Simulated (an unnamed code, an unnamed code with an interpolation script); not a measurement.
# Settings in Wannier-interpolated G0W0: Bi2Te2Pb2S3 (P-3m1), part 2 of 2

How do the Wannier model and the GW settings move the interpolated bands of Bi2Te2Pb2S3 (P-3m1)?

unnamed code; maximally localised Wannier functions, LDA, plane waves, PAW; PAW set soft_1. Known limits of the many-body steps: not at the basis limit; mesh may overstate the screening; no spin-orbit coupling; coarse k mesh.

So far. Step 3 (Wannier model on 6×6×2): Near the gap the model misses directly solved bands by 6.2 meV r.m.s. and by 57 meV at most in the window tested. This tests the starting bands, not the corrections carried with them. Step 5 (G0W0: 6×6×2 mesh, 1109 empty bands, screening to 150 …): The G0W0 gap on the mesh is 0.642 eV.

## Step 6: G0W0: 3×3×1 mesh, 1109 empty bands, screening to 150 eV, PAW set soft_1 files

Level of this step: G0W0 on LDA, plane waves, PAW; PAW set soft_1 (unnamed code).

input.yaml

```yaml
crystal:
  lattice:
    - [4.25788, 0.0, 0.0]
    - [-2.12894, 3.6874322463, 0.0]
    - [0.0, 0.0, 16.9431]
  atoms:
    - { symbol: Bi, position: [0.0, 0.0, 0.19477] }
    - { symbol: Bi, position: [0.0, 0.0, 0.80523] }
    - { symbol: Te, position: [0.3333333333, 0.6666666667, 0.9106] }
    - { symbol: Te, position: [0.6666666667, 0.3333333333, 0.0894] }
    - { symbol: Pb, position: [0.3333333333, 0.6666666667, 0.60123] }
    - { symbol: Pb, position: [0.6666666667, 0.3333333333, 0.39877] }
    - { symbol: S, position: [0.3333333333, 0.6666666667, 0.29817] }
    - { symbol: S, position: [0.6666666667, 0.3333333333, 0.70183] }
    - { symbol: S, position: [0.0, 0.0, 0.5] }
kpoints:
  mp_grid: { grid: [3, 3, 1] }
hamiltonian:
  xc: lda
  pseudopotentials: { kind: paw, paw: { folder: soft_1 }, xc_functional: pbe }
scf:
  occupations: { method: fixed }
gw:
  n_empty_bands: 1109
  ecut_chi: 150.0
  qp_bands: [v15, c9]
  screening: { model: contour_deformation }
```

Command:

```console
$ dft run input.yaml --threads 2 --pin off --max-ram 92160MiB --backend cuda --events-out ev --progress --plain --runs-dir out --devices 1 --max-vram 13GiB
```

Numbers of over 12 decimals in the logs are rounded to 6 here.

Output:

```text
GPUs: using 1 of 1 available (devices: 1).
[...]
GPU FFT provider: cuFFT
GPU libraries: cuBLAS 13.8.2, cuFFT 12.4.0, cuSOLVER 12.3.4
Crystal: 9 atoms, lattice volume = 266.018 Å³
Basis set: ecut = 420 eV, 5175 PW (Γ)
Bands: 65, of which v1, the nominal top of the filled ones, is band 54 counted from 1 (53 counted from 0)
Symmetry: 12 space group operations
[...]
k-points: 3 of 9
[...]
0    47      6.2750   -17.5730     2.4350   -14.8742  0.6729     5.9838     6.0112  root
[...]
2    60     11.2174    -9.5985    -4.2511   -13.9948  0.6933    11.3659    11.3626  root
     2    61     11.4470   -10.4316    -4.3859   -15.0260  0.6904    11.6648    11.6555  root
     2    62     11.5958    -9.4479    -4.4065   -14.0502  0.6992    11.7995    11.7918  root
     2    63     11.5958    -9.4479    -4.4065   -14.0502  0.6992    11.7995    11.7918  root
[key lines of the parts left out:]
SCF converged after 10 iterations
Free energy (F): -63650.359606 eV
Fermi energy:    8.017211 eV
```

Run time: 46 s. Hardware: 1 × NVIDIA H100 80GB HBM3 (shared by 6 runs) with 2 threads of AMD EPYC 7R13 (Zen 3), shared host; peak memory 2.2 GiB; 63 s of CPU time.

The G0W0 gap on the mesh is 0.569 eV.

## Step 7: G0W0: 6×6×2 mesh, 515 empty bands, screening to 90 eV, PAW set soft_1 files

Changes to input.yaml since step 6:

```diff
@@ -16,3 +16,3 @@
 kpoints:
-  mp_grid: { grid: [3, 3, 1] }
+  mp_grid: { grid: [6, 6, 2] }
 hamiltonian:
@@ -23,4 +23,4 @@
 gw:
-  n_empty_bands: 1109
-  ecut_chi: 150.0
+  n_empty_bands: 515
+  ecut_chi: 90
   qp_bands: [v15, c9]
```

Output:

```text
GPUs: using 1 of 1 available (devices: 1).
[...]
GPU FFT provider: cuFFT
GPU libraries: cuBLAS 13.8.2, cuFFT 12.4.0, cuSOLVER 12.3.4
Crystal: 9 atoms, lattice volume = 266.018 Å³
Basis set: ecut = 420 eV, 5175 PW (Γ)
Bands: 65, of which v1, the nominal top of the filled ones, is band 54 counted from 1 (53 counted from 0)
Symmetry: 12 space group operations
[...]
k-points: 14 of 72
[...]
7    63     11.6222    -6.7261    -4.1024   -11.0579  0.7482    11.8640    11.8517  root ?
[...]
13    60     10.7136    -9.6608    -3.8085   -13.9367  0.7366    11.1728    11.1810  root
    13    61     11.7655   -10.1930    -4.3156   -14.9334  0.6989    12.1751    12.1903  root
    13    62     12.0236    -9.7545    -4.4321   -14.6334  0.7042    12.4568    12.4704  root
    13    63     12.0236    -9.7545    -4.4321   -14.6334  0.7042    12.4568    12.4704  root
[key lines of the parts left out:]
SCF converged after 10 iterations
Free energy (F): -63650.485048 eV
Fermi energy:    8.018044 eV
```

It took 2.6 min on 1 × NVIDIA H100 80GB HBM3 (shared by 6 runs) with 2 threads; peak memory 2.4 GiB; 4 min of CPU time.

The G0W0 gap on the mesh is 0.598 eV.

## Step 8: G0W0: 6×6×2 mesh, 1109 empty bands, screening to 150 eV, plasmon pole, PAW set soft_1 files

Changes to input.yaml since step 7:

```diff
@@ -23,5 +23,5 @@
 gw:
-  n_empty_bands: 515
-  ecut_chi: 90
+  n_empty_bands: 1109
+  ecut_chi: 150.0
   qp_bands: [v15, c9]
-  screening: { model: contour_deformation }
+  screening: { model: godby_needs }
```

Output:

```text
GPUs: using 1 of 1 available (devices: 1).
[...]
GPU FFT provider: cuFFT
GPU libraries: cuBLAS 13.8.2, cuFFT 12.4.0, cuSOLVER 12.3.4
Crystal: 9 atoms, lattice volume = 266.018 Å³
Basis set: ecut = 420 eV, 5175 PW (Γ)
Bands: 65, of which v1, the nominal top of the filled ones, is band 54 counted from 1 (53 counted from 0)
Symmetry: 12 space group operations
[...]
k-points: 14 of 72
[...]
0    47      6.2805   -17.3549     2.1325   -14.8698  0.7557     5.9275     5.9279  root
[...]
13    60     10.7136    -9.6608    -3.9287   -13.9367  0.7891    11.0614    11.0608  root
    13    61     11.7655   -10.1930    -4.3939   -14.9334  0.7748    12.1130    12.1120  root
    13    62     12.0236    -9.7545    -4.5091   -14.6334  0.7706    12.3943    12.3935  root
    13    63     12.0236    -9.7545    -4.5091   -14.6334  0.7706    12.3943    12.3935  root
[key lines of the parts left out:]
SCF converged after 10 iterations
Free energy (F): -63650.485048 eV
Fermi energy:    8.018044 eV
```

The job ended after 16 min (1 × NVIDIA H100 80GB HBM3 (shared by 6 runs) with 2 threads; peak memory 17 GiB; 28 min of CPU time).

The G0W0 gap on the mesh is 0.640 eV.

## Step 9: Interpolated results

Times are wall times on 1 × NVIDIA H100 80GB HBM3 (shared by 6 runs) with 2 threads of AMD EPYC 7R13 (Zen 3), shared host, good to a factor of about two.

| GW mesh | empty bands | cutoff (eV) | frequency | gap on mesh (eV) | gap over zone (eV) | direct gap (eV) | valence width (eV) | GW time |
| --- | --- | --- | --- | --- | --- | --- | --- | --- |
| 6×6×2 | 1109 | 150 | contour deformation | 0.642 | 0.642 | 0.642 | 5.049 | 13 min |
| 3×3×1 | 1109 | 150 | contour deformation | 0.569 | 0.565 | 0.565 | 5.084 | 46 s |
| 6×6×2 | 515 | 90 | contour deformation | 0.598 | 0.598 | 0.598 | 5.168 | 2.6 min |
| 6×6×2 | 1109 | 150 | plasmon pole | 0.640 | 0.640 | 0.640 | 5.365 | 16 min |

## Step 10: Summary of results

```yaml
6x6x2_mesh_1109_empty_bands_screening_to_150_ev_paw_set_soft_1_files: 0.64 eV
3x3x1_mesh_1109_empty_bands_screening_to_150_ev_paw_set_soft_1_files: 0.56 eV
6x6x2_mesh_515_empty_bands_screening_to_90_ev_paw_set_soft_1_files: 0.60 eV
6x6x2_mesh_1109_empty_bands_screening_to_150_ev_plasmon_pole_paw_set_soft_1_files: 0.64 eV
```

What this shows: The largest change, −0.08 eV in the gap over the zone, comes with 3×3×1 mesh, 1109 empty bands, screening to 150 eV, PAW set soft_1 files. The first run is a reference, not a converged one, and where a row moves several settings no single cause can be named. Rows on another GW mesh add that mesh's corrections to the bands of the one model. Coarser Wannier mesh (6×6×2): the miss near the gap goes from under 1 (the model on 12×12×4) to 6 meV and the total spread from 85.2 to 80.3 Å². With 3×3×1 mesh, 1109 empty bands, screening to 150 eV, PAW set soft_1 files the gap over the zone moves by −0.08 eV and that on the mesh by −0.07 eV. With 6×6×2 mesh, 515 empty bands, screening to 90 eV, PAW set soft_1 files the gap over the zone moves by −0.04 eV and that on the mesh by −0.04 eV. With 6×6×2 mesh, 1109 empty bands, screening to 150 eV, plasmon pole, PAW set soft_1 files the gap over the zone moves by −0.002 eV and that on the mesh by −0.002 eV. Gaps over the zone and on the mesh differ where an edge lies off the mesh, or where a GW run starts from another density: the starting gap over the zone is 0.277 eV, on the GW meshes it is 0.277 eV and 0.281 eV. The 6×6×2 mesh is coarse for this cell (its supercell is 26 Å along the shortest edge). The RPA ε∞ on it, from the LDA start, is 20.18 and 34.62; such meshes misread the long-range screening, most where the gap is narrow. The many-body steps are scalar-relativistic: spin-orbit coupling is not in them.

[Paths, hosts, dates, memory and timing lines, banners, echoed tables and standing remarks are left out of the program output.]

[Logs are printed without paths, hosts, clocks, repeated set-up lines and the standing remarks that a program may print on its own settings, such as how far it seeks lower states.]

[Runs of the session that timed out or met a known fault of the program may be left out.]

[Hosts, paths, dates, database ids (printed as entryN), source tags and the programs' standing remarks are cut or masked in the printed files.]
